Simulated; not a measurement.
# K2TiF6 (P-3m1): V_F, q = −1

One charge state (−1) of a vacancy in K2TiF6 (P-3m1), run in a cell of 54 host atoms with 1 F taken out.

Calculated with an electronic-structure code; plane-wave PAW DFT, PBEsol; relaxation and single points of a defect supercell at fixed charge in a uniform background.

This is a report of a sequence of runs, with most program output left out.

In doubt: warnings of the run leave room for a lower electronic state (step 5), so energies may not be the lowest and differences between runs may mislead.

### Step 1. Starting point

The cell holds 53 atoms: 12 K, 6 Ti and 35 F. Its edges and angles: a = 9.892 Å, b = 9.892 Å, c = 9.271 Å, α = 90.0°, β = 90.0°, γ = 120.0°. It derives from K2TiF6 (space group P-3m1). Nearest the centre at fractional (0.667, 0.490, 0.387): Ti35 at 1.87 Å, F47 at 2.60 Å, F49 at 2.60 Å, F12 at 2.69 Å, F16 at 2.69 Å, K6 at 2.81 Å, K1 at 2.88 Å, K2 at 2.88 Å. The cell carries charge −1.

Coordinates:

```xyz
53
Lattice="8.5671 4.9462 0.0000 -8.5671 4.9462 0.0000 0.0000 0.0000 9.2708" Properties=species:S:1:pos:R:3 pbc="T T T"
K    -5.7114    3.2975    3.2439
K     0.0000    3.2975    3.2439
K     5.7114    3.2975    3.2439
K    -2.8557    1.6487    1.3915
K     2.8557    1.6487    1.3915
K     0.0000    6.5950    1.3915
Ti    0.0000    0.0000    0.0000
Ti   -2.8557    4.9462    0.0000
Ti    2.8557    4.9462    0.0000
F     1.3456    0.7769    3.5904
F    -1.5101    5.7231    3.5904
F     4.2013    5.7231    3.5904
F    -1.3456    0.7769    3.5904
F    -4.2013    5.7231    3.5904
F    -2.8557    3.3924    3.5904
F     2.8557    3.3924    3.5904
F     0.0000    8.3386    3.5904
F     0.0000    1.5538    1.0450
F    -2.8557    6.5000    1.0450
F     2.8557    6.5000    1.0450
F    -4.2013    4.1693    1.0450
F     1.5101    4.1693    1.0450
F     7.2215    4.1693    1.0450
F    -7.2215    4.1693    1.0450
F    -1.5101    4.1693    1.0450
F     4.2013    4.1693    1.0450
K    -5.7114    3.2975    7.8793
K     0.0000    3.2975    7.8793
K     5.7114    3.2975    7.8793
K    -2.8557    1.6487    6.0269
K     2.8557    1.6487    6.0269
K     0.0000    6.5950    6.0269
Ti    0.0000    0.0000    4.6354
Ti   -2.8557    4.9462    4.6354
Ti    2.8557    4.9462    4.6354
F     1.3456    0.7769    8.2258
F    -1.5101    5.7231    8.2258
F     4.2013    5.7231    8.2258
F    -1.3456    0.7769    8.2258
F    -4.2013    5.7231    8.2258
F     1.5101    5.7231    8.2258
F    -2.8557    3.3924    8.2258
F     2.8557    3.3924    8.2258
F     0.0000    8.3386    8.2258
F     0.0000    1.5538    5.6804
F    -2.8557    6.5000    5.6804
F     2.8557    6.5000    5.6804
F    -4.2013    4.1693    5.6804
F     1.5101    4.1693    5.6804
F     7.2215    4.1693    5.6804
F    -7.2215    4.1693    5.6804
F    -1.5101    4.1693    5.6804
F     4.2013    4.1693    5.6804
```

The host's dielectric constants go in as inputs: (2.35, 2.35, 2.30) for the electrons alone, (9.46, 9.46, 10.69) with the ions, computed on the host (DFPT, PBEsol).

The cell's shortest repeat is 9.3 Å.

### Step 2. Relaxation, PBEsol

Random displacements of about 0.05 Å break the site symmetry at the start, so that the relaxation can reach a distorted minimum if there is one. Forces are taken at one point at (¼, ¼, ¼). The cell holds 1 electron more than the neutral one, with a uniform background that keeps it neutral on the whole.

The input, qm1.relax/input.yaml:

```yaml
crystal:
  lattice:
    - [8.56710156, 4.94621839, 0.0]
    - [-8.56710156, 4.94621839, 0.0]
    - [0.0, 0.0, 4.63539815]
  atoms:
    - { symbol: K, position: [0.0, 0.66666667, 0.69981215] }
    - { symbol: K, position: [0.33333333, 0.33333333, 0.69981215] }
    - { symbol: K, position: [0.66666667, 0.0, 0.69981215] }
    - { symbol: K, position: [0.0, 0.33333333, 0.30018785] }
    - { symbol: K, position: [0.33333333, 0.0, 0.30018785] }
    - { symbol: K, position: [0.66666667, 0.66666667, 0.30018785] }
    - { symbol: Ti, position: [0.0, 0.0, 0.0] }
    - { symbol: Ti, position: [0.33333333, 0.66666667, 0.0] }
[... 15 atom lines left out ...]
    - { symbol: F, position: [0.84292877, 0.0, 0.22544587] }
    - { symbol: F, position: [0.0, 0.84292877, 0.22544587] }
    - { symbol: F, position: [0.33333333, 0.50959544, 0.22544587] }
    - { symbol: F, position: [0.66666667, 0.1762621, 0.22544587] }
  supercell: [1, 1, 2]
  defects: [{ vacancy: 14 }]
total_charge: -1
basis:
  ecutwfc: 420
  xc_grid: 2
hamiltonian:
  xc: pbesol
kpoints:
  mp_grid: { grid: [1, 1, 1], shift: [0.25, 0.25, 0.25] }
scf:
  occupations: { method: fixed }
  max_iter: 100
output:
  forces: true
  charged_corrections: { epsilon: [2.35, 2.35, 2.3], static_epsilon: [9.46, 9.46, 10.69] }
relax:
  f_tol: 0.02
  max_steps: 80
  random_displacement: { amplitude: 0.05, seed: 6399 }
checkpoint:
  write: "../qm1.relax.run"
  compress: false
  write_wavefunctions: true
  write_every: 100000
```

Run with:

```sh
$ dft run input.yaml --threads 2 --pin off --max-ram 3768MiB --backend cpu --events-out ev --progress --plain --runs-dir out
```

Elapsed: 98 s, on 2 threads of Arm Neoverse V2, shared host; peak memory 1.3 GiB.

Residual by cycle:

cycle, log10 residual and a bar from the least value:
```
        1        1.3 ##############################
       10        0.4 ####################
       19        0.6 #####################
       28        0.8 ########################
       37       -0.6 ########
       46       -1.2 
       55       -0.7 #######
       64        0.7 #######################
       73        1.3 ##############################
       82        0.2 #################
       91       -0.6 #######
      100        0.2 #################
```

The run stopped without converging, so none of its numbers is a property of the system.

After 100 cycles the residual stands at 1.6, against 8.7 at cycle 51 and a least value of 0.061. The cap of 100 cycles in the input ended the loop.

The program's message: “Error: did not converge after 100 iterations: dr2 = 1.63e0 (threshold 1.00e-5), under the density mixer `msr1`, which `scf.mixing.algorithm: auto` chose by the deck's other keys (type `scf.mixing.algo …”

### Step 3. Relaxing the atoms

Each atom starts 0.05 Å or so off its site in a random direction: a symmetric start keeps its symmetry, and would miss off-centre moves and Jahn–Teller distortions. Forces are taken at one point at (¼, ¼, ¼). The cell holds 1 electron more than the neutral one, with a uniform background that keeps it neutral on the whole.

Run again with a Fermi–Dirac width of 0.01 eV in place of fixed occupations.

qm1.relax_smeared/input.yaml, as its differences from qm1.relax/input.yaml of step 2:

```diff
@@ -44,3 +44,3 @@
 scf:
-  occupations: { method: fixed }
+  occupations: { method: fermi_dirac, width: 0.01 }
   max_iter: 100
@@ -54,3 +54,3 @@
 checkpoint:
-  write: "../qm1.relax.run"
+  write: "../qm1.relax_smeared.run"
   compress: false
```

It took 7.9 min on 2 threads; peak memory 1.4 GiB; 15 min of CPU time.

Step by step:

```
step  energy less that of the first step (eV)  largest force component (eV/Å)
   1                                   0.0000                          2.7390
   2                                  -0.8858                          1.0257
   3                                  -1.1819                          0.5914
   4                                  -1.3348                          0.3651
   5                                  -1.3729                          0.1773
   6                                  -1.4142                          0.1312
   7                                  -1.4331                          0.0503
   8                                  -1.4380                          0.0351
   9                                  -1.4394                          0.0304
  10                                  -1.4402                          0.0048
  11                                  -1.4402                          0.0048
  12                                  -1.4403                          0.0198
```

The atoms that moved most (Å, from the sites as typed, ahead of the random displacement, the mean shift of all atoms taken out):

```
atom      dx      dy      dz  length
 F47  -0.776  -0.155  -1.016   1.288
 F12   0.216  -0.082   0.202   0.307
 F49  -0.023  -0.196  -0.154   0.250
Ti35   0.132  -0.204   0.022   0.244
 F53  -0.027  -0.066   0.212   0.224
 F22  -0.037   0.169   0.117   0.209
 K27  -0.001   0.086   0.171   0.191
 F16   0.063   0.015  -0.178   0.190
```

The largest force component ends at 0.0197 eV/Å, within the tolerance of 0.02 eV/Å. The energy fell by 1.44 eV, counted from the randomly displaced start.

The atoms nearest to the centre after the run:

```
atom  distance (Å)
 F47         1.367
Ti35         2.071
 F49         2.604
 F16         2.717
 F22         2.797
 F11         2.903
 F12         2.921
 F17         2.947
 F20         2.952
  K6         2.959
  K2         3.002
```

### Step 4. Single point

This run also reports how far each state near the gap is spread.

The input, qm1.point/input.yaml:

```yaml
crystal:
  checkpoint: "../qm1.relax_smeared.run"
  host: checkpoint
total_charge: -1
basis:
  ecutwfc: 420
  xc_grid: 2
hamiltonian:
  xc: pbesol
kpoints:
  mp_grid: { grid: [1, 1, 1], shift: [0.25, 0.25, 0.25] }
scf:
  occupations: { method: fermi_dirac, width: 0.01 }
  max_iter: 100
output:
  forces: true
  eigenvalues: true
  charged_corrections:
    epsilon: [2.35, 2.35, 2.3]
    static_epsilon: [9.46, 9.46, 10.69]
    defect_position: [0.666667, 0.491753, 0.38615]
  eigenstates: { localisation: true }
  populations: true
  band_densities: [{ bands: [v1, v1] }, { bands: [c1, c1] }]
  write_density: true
  write_potential: true
  volumetric_format: npy
  elf: true
checkpoint:
  read: "../qm1.relax_smeared.run"
  write: "../qm1.point.run"
  compress: false
  write_wavefunctions: false
  write_every: 100000
```

It took 16 s on 2 threads; peak memory 1.3 GiB.

States next to the filling edge at the first k-point, on the run's own zero (eigenstates.tsv). The participation number counts the atoms that a state is spread over, of 53; bands count from 0.

```
spin  band  energy (eV)  occupation  participation  largest share on  share
both   209        1.613        2.00           20.6               F45   0.10
both   210        1.621        2.00           21.0               F46   0.09
both   211        1.669        2.00           20.4               F13   0.09
both   212        7.018        0.77            5.6              Ti35   0.37
both   213        7.026        0.43            9.0               Ti8   0.18
both   214        7.029        0.34            7.9              Ti34   0.21
both   215        7.033        0.26            8.4               Ti9   0.21
both   216        7.041        0.12            9.2              Ti34   0.19
both   217        7.049        0.05            6.8              Ti34   0.27
both   218        7.061        0.02            5.8              Ti34   0.33
both   219        7.071        0.01            8.9              Ti35   0.19
```

Löwdin populations of the atoms near the centre, and their excess over far atoms of the same element, which can also hold differences between inequivalent host sites (the log counts sites from 0):

```
atom  distance from the centre (Å)  electrons  excess
 F47                          1.37      7.492  -0.036
Ti35                          2.07     10.535   0.032
 F49                          2.60      7.535   0.007
 F16                          2.72      7.465  -0.064
 F22                          2.80      7.534   0.006
 F11                          2.90      7.538   0.010
 F12                          2.92      7.535   0.007
 F17                          2.95      7.525  -0.004
```

ELF in the bc plane at fractional x = 0.667, through the centre, with atoms of K and Ti and F within 0.45 Å of it. It is the smooth field of the valence electrons, not physical close to the nuclei.

Ten even steps from '0' (0.00) to '9' (0.87), each cell a mean:
```
8510010364552686300000000147
9972000035426889720000000599
8994000000048769720000001799
7994000000048989610000001798
9972000000026886201100000599
8620121000002331047863000157
1014786300000000499998300001
0048989620000001798799500000
0169768610000001699899400000
0158887324101110389997200000
0026763457512541037763000000
0001212623624764001100000000
5300002655624764100000000135
9840000256303542000000001589
9971000011001220000000003899
8982000000000000000000004997
9971000000000000000000003899
9730000000000000135420001589
3101443100000000589985100023
0027898410000001799998300000
0159888610000001898799400000
0169878513210001699998200000
0048987356640000379985000000
1003662361361121014420000000
```
Columns run along b (9.9 Å), rows up along c (9.3 Å). Atoms in or near the plane, at fractional coordinates: K at (0.99, 0.35), K at (0.68, 0.13), Ti at (0.34, 0.00), F at (0.18, 0.11), K at (0.00, 0.86), K at (0.68, 0.66), Ti at (0.30, 0.50), F at (0.50, 0.88), F at (0.17, 0.64).

Electrostatic potential energy in the bc plane at fractional x = 0.667, through the centre, with atoms of K and Ti and F within 0.45 Å of it. With pseudopotentials it is smooth inside the atoms' cores, unlike the true potential.

Ten even steps from '0' (-39 eV) to '9' (10 eV), each cell a mean:
```
7889998510136889999999999987
2478998743366215999999999863
0158999887784002899999999730
0058999999997215999999999730
1378999999999889999999999852
7789999999999999987778999987
9999889999999999852137899999
9997215999999999730005899999
9995002788899999730015899999
9997214655689999863247999999
9999876311368999987788999999
9999985100158899999999999999
8899985211268999999999999988
5789987533578999999999999864
0379999877889999999999998620
0268999999999999999999998510
0479999999999999999999998620
5789999999999999988889999865
8999999999999999875568999998
9999768999999999730026899999
9996104888899998620015899999
9995002765578999730026899999
9998436521147999875568999999
9999998410026899998889999999
```
Columns run along b (9.9 Å; values clipped at the 3rd and 97th percentile), rows up along c (9.3 Å). Atoms in or near the plane, at fractional coordinates: K at (0.99, 0.35), K at (0.68, 0.13), Ti at (0.34, 0.00), F at (0.18, 0.11), K at (0.00, 0.86), K at (0.68, 0.66), Ti at (0.30, 0.50), F at (0.50, 0.88), F at (0.17, 0.64).

Valence density in the bc plane at fractional x = 0.667, through the centre, with atoms of K and Ti and F within 0.45 Å of it. It is the smooth field of the valence electrons, not physical close to the nuclei.

Values in units of 1e0 e/Å³, 13 rows by 16 columns, each cell a mean:
```
1.1 0.3 0.1 0.1 1.4 4.9 2.1 1.7 2.1 0.3 0.0 0.0 0.0 0.0 0.1 0.8
3.7 1.1 0.1 0.1 0.1 0.2 0.4 5.2 7.1 0.6 0.0 0.0 0.0 0.0 0.5 3.1
2.1 0.5 0.1 0.0 0.0 0.0 0.1 0.6 0.8 0.2 0.1 0.1 0.0 0.0 0.2 1.6
0.1 0.2 0.9 0.8 0.1 0.0 0.0 0.0 0.0 0.4 1.9 2.0 0.4 0.0 0.0 0.1
0.0 0.5 6.6 5.8 0.5 0.1 0.1 0.0 0.1 0.7 3.3 3.5 0.8 0.1 0.0 0.0
0.0 0.2 1.7 1.7 2.4 3.0 0.5 0.3 0.2 0.2 0.8 0.9 0.2 0.0 0.0 0.0
0.1 0.0 0.1 0.5 5.5 7.1 1.2 0.5 0.3 0.1 0.0 0.0 0.0 0.0 0.0 0.1
1.6 0.3 0.1 0.2 0.9 1.2 0.2 0.1 0.1 0.0 0.0 0.0 0.0 0.0 0.4 1.9
3.3 0.6 0.0 0.1 0.1 0.0 0.0 0.0 0.0 0.0 0.0 0.0 0.0 0.1 0.9 3.6
1.0 0.2 0.1 0.1 0.0 0.0 0.0 0.0 0.0 0.1 0.3 0.2 0.1 0.0 0.2 1.1
0.1 0.2 1.3 1.2 0.2 0.1 0.1 0.1 0.1 0.6 2.7 2.4 0.4 0.0 0.0 0.1
0.0 0.5 6.2 5.8 0.7 0.7 0.4 0.1 0.1 0.8 3.2 2.9 0.6 0.0 0.0 0.0
0.1 0.2 1.1 1.1 2.3 7.3 3.1 0.2 0.1 0.1 0.5 0.5 0.1 0.0 0.0 0.0
```
Columns run along b (9.9 Å), rows up along c (9.3 Å). Atoms in or near the plane, at fractional coordinates: K at (0.99, 0.35), K at (0.68, 0.13), Ti at (0.34, 0.00), F at (0.18, 0.11), K at (0.00, 0.86), K at (0.68, 0.66), Ti at (0.30, 0.50), F at (0.50, 0.88), F at (0.17, 0.64).

### Step 5. A twin run

The first relaxation is repeated from another random start, with a change in its input.

The input, qm1.try1/input.yaml:

```yaml
crystal:
  lattice:
    - [8.56710156, 4.94621839, 0.0]
    - [-8.56710156, 4.94621839, 0.0]
    - [0.0, 0.0, 9.27079631]
  atoms:
    - { symbol: K, position: [0.0, 0.66666667, 0.34990607] }
    - { symbol: K, position: [0.33333333, 0.33333333, 0.34990607] }
[... 3 atom lines left out ...]
    - { symbol: K, position: [0.66666667, 0.66666667, 0.15009393] }
[... 5 atom lines left out ...]
    - { symbol: F, position: [0.8237379, 0.33333333, 0.38727707] }
[... 3 atom lines left out ...]
    - { symbol: F, position: [0.50959544, 0.1762621, 0.38727707] }
    - { symbol: F, position: [0.84292877, 0.84292877, 0.38727707] }
[... 2 atom lines left out ...]
    - { symbol: F, position: [0.8237379, 0.49040456, 0.11272293] }
[... 1 atom line left out ...]
    - { symbol: F, position: [0.50959544, 0.33333333, 0.11272293] }
[... 9 atom lines left out ...]
    - { symbol: K, position: [0.66666667, 0.66666667, 0.65009393] }
[... 2 atom lines left out ...]
    - { symbol: Ti, position: [0.66666667, 0.33333333, 0.5] }
[... 11 atom lines left out ...]
    - { symbol: F, position: [0.8237379, 0.49040456, 0.61272293] }
[... 1 atom line left out ...]
    - { symbol: F, position: [0.50959544, 0.33333333, 0.61272293] }
[... 3 atom lines left out ...]
    - { symbol: F, position: [0.66666667, 0.1762621, 0.61272293] }
  host:
    repeats: [1, 1, 2]
    atoms:
      - { symbol: K, position: [0.0, 0.66666667, 0.69981215] }
      - { symbol: K, position: [0.33333333, 0.33333333, 0.69981215] }
      # ... 25 more atoms of the perfect host
total_charge: -1
basis:
  ecutwfc: 420
  xc_grid: 2
hamiltonian:
  xc: pbesol
kpoints:
  mp_grid: { grid: [1, 1, 1], shift: [0.25, 0.25, 0.25] }
scf:
  occupations: { method: fermi_dirac, width: 0.01 }
  max_iter: 100
output:
  forces: true
  charged_corrections:
    epsilon: [2.35, 2.35, 2.3]
    static_epsilon: [9.46, 9.46, 10.69]
    defect_position: [0.666667, 0.491753, 0.38615]
relax:
  f_tol: 0.02
  max_steps: 40
  random_displacement: { amplitude: 0.05, seed: 6500 }
  constraints:
    - { sites: [2, 3, 4, 6, 7, 9, 12, 13, 14, 17, 18, 20, 22, 26, 27, 28, 29, 30, 32, 33, 35, 36, 37, 38, 39, 40, 41, 42, 43, 44, 45, 47, 49], fix: xyz }
```

The job ended after 8.5 min (2 threads; peak memory 1.6 GiB; 17 min of CPU time).

The run converged with other settings, drawn as a test and not checked for convergence; the results below rest on the first set.

What was changed: neighbours alone relax (within 4.5 A).

Its energy stands 0.223 eV above that of the sound run, in free energy, which holds the smearing's entropy term.

### Step 6. Summary of results

| Property | Result |
| --- | --- |
| charge | −1 |
| total moment | none, the run has no spin polarisation |
| energy gained in the first finished relaxation of this state as set up | 1.44 eV, from the randomly displaced start |
| largest displacement from the ideal sites | 1.29 Å |
| atoms nearest to the centre | F 1.37, Ti 2.07, F 2.60, F 2.72, F 2.80, F 2.90, F 2.92, F 2.95, F 2.95, K 2.96 Å |
| states at the filling edge | filled in part |

At charge −1 the cell relaxes by 1.44 eV from its start (a figure that depends in part on that start) in its first finished relaxation; after the last one (PBEsol) atoms stand up to 1.29 Å from the ideal sites. The energy fell by 1.440 eV from the randomly displaced start; against the sites as typed, F47 ends farthest off, by 1.29 Å, once the mean shift is taken out. Under PBEsol at one point at (¼, ¼, ¼), some levels at the filling edge are filled in part, under a smearing of 0.01 eV. Fixed occupations did not converge here, and a width of 0.01 eV did. What this leaves open: one k-point off the zone centre stands for the whole zone; PBEsol makes the gap too small and tends to spread out bound carriers.

[Logs are printed without paths, hosts, clocks, repeated set-up lines and the standing remarks that a program may print on its own settings, such as how far it seeks lower states.]

[Hosts, paths, dates, database ids (printed as entryN), source tags and the programs' standing remarks are cut or masked in the printed files.]

[A defect's name tells the site on which it was built; relaxed atoms can leave that site.]

[For some hosts the program warned that the k-mesh of the response run may be too coarse for force constants and the static dielectric constant; such warnings are not shown here.]
